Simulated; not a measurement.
The system is GaO (model structure).

The cell holds 4 atoms: 2 Ga and 2 O. Cell: a = 3.099 Å, b = 5.368 Å, c = 18.970 Å, α = 90.0°, β = 90.0°, γ = 30.0°. All S replaced by O in a single layer of GaS. Vacuum lies along c.

```xyz
4
Lattice="3.0993 0.0000 0.0000 4.6489 2.6840 0.0000 0.0000 0.0000 18.9700" Properties=species:S:1:pos:R:3
Ga    0.0000    0.0000   10.7373
Ga    0.0000    0.0000    8.2327
O     3.0993    1.7894   11.4696
O     3.0993    1.7894    7.5004
```

Method: DFT, PBE, plane-wave PAW, default files, with spin-orbit coupling, independent-particle optical response without local fields. Run with response mesh 30×30×1, line width 0.05 eV, cutoff 420 eV, fixed occupations, spin orbit on, geometry relaxed. Values taken over the cell's volume include its vacuum. Excitons and phonon-assisted transitions are missing, and so are local fields; PBE gaps are as a rule too small, which pulls the onset down and the polarisability up.

Question: What does the calculation give for the Im polarisability per area against photon energy?

Light drives vertical transitions, so the absorption sets in only above the least direct gap, 2.18 eV, apart from the broadening. Distinct peaks of the Im polarisability per area, E ∥ x or y stand at 3.75, 6.30 and 11.55 eV; the one at 3.75 eV is strongest. It passes 3 % of its top at 3.15 eV.

The Im polarisability per area, E ∥ x or y has structure finer than the step of the table below, so its rows give means over 0.25 eV, whole bins alone (the curve runs from 0 to 12 eV). Peaks (eV: height): 3.750: 9.66, 6.300: 3.68, 11.550: 2.46.

Im polarisability per area, E ∥ x or y against photon energy; means over each step:

photon energy (eV), Im polarisability per area, E ∥ x or y (Å) and a bar:
```
     2.75       0.00 
     3.00       0.07 
     3.25       3.02 ############
     3.50       4.40 ##################
     3.75       7.37 ##############################
     4.00       3.67 ###############
     4.25       2.26 #########
     4.50       1.65 #######
     4.75       1.31 #####
     5.00       1.11 #####
     5.25       1.12 #####
     5.50       1.12 #####
     5.75       1.63 #######
     6.00       2.76 ###########
     6.25       3.29 #############
     6.50       2.85 ############
     6.75       2.76 ###########
     7.00       2.67 ###########
     7.25       2.44 ##########
     7.50       2.38 ##########
     7.75       2.47 ##########
     8.00       2.76 ###########
     8.25       2.66 ###########
     8.50       2.56 ##########
     8.75       1.36 ######
     9.00       1.36 ######
     9.25       1.11 #####
     9.50       1.43 ######
     9.75       1.84 #######
    10.00       2.02 ########
    10.25       2.02 ########
    10.50       1.72 #######
    10.75       1.42 ######
    11.00       1.28 #####
    11.25       1.86 ########
    11.50       2.23 #########
    11.75       1.84 ########
```

Cost of the run (SCF and optical response, PBE, spin-orbit, GaO, 4 atoms, k-mesh 17×17×1, cutoff 420 eV, dense mesh 30×30×1): 5.3 min of wall time on 4 threads of Arm Neoverse V2, shared host.

[Logs are printed without paths, hosts, clocks, repeated set-up lines and the standing remarks that a program may print on its own settings, such as how far it seeks lower states.]

[Hosts, paths, dates, database ids (printed as entryN), source tags and the programs' standing remarks are cut or masked in the printed files.]
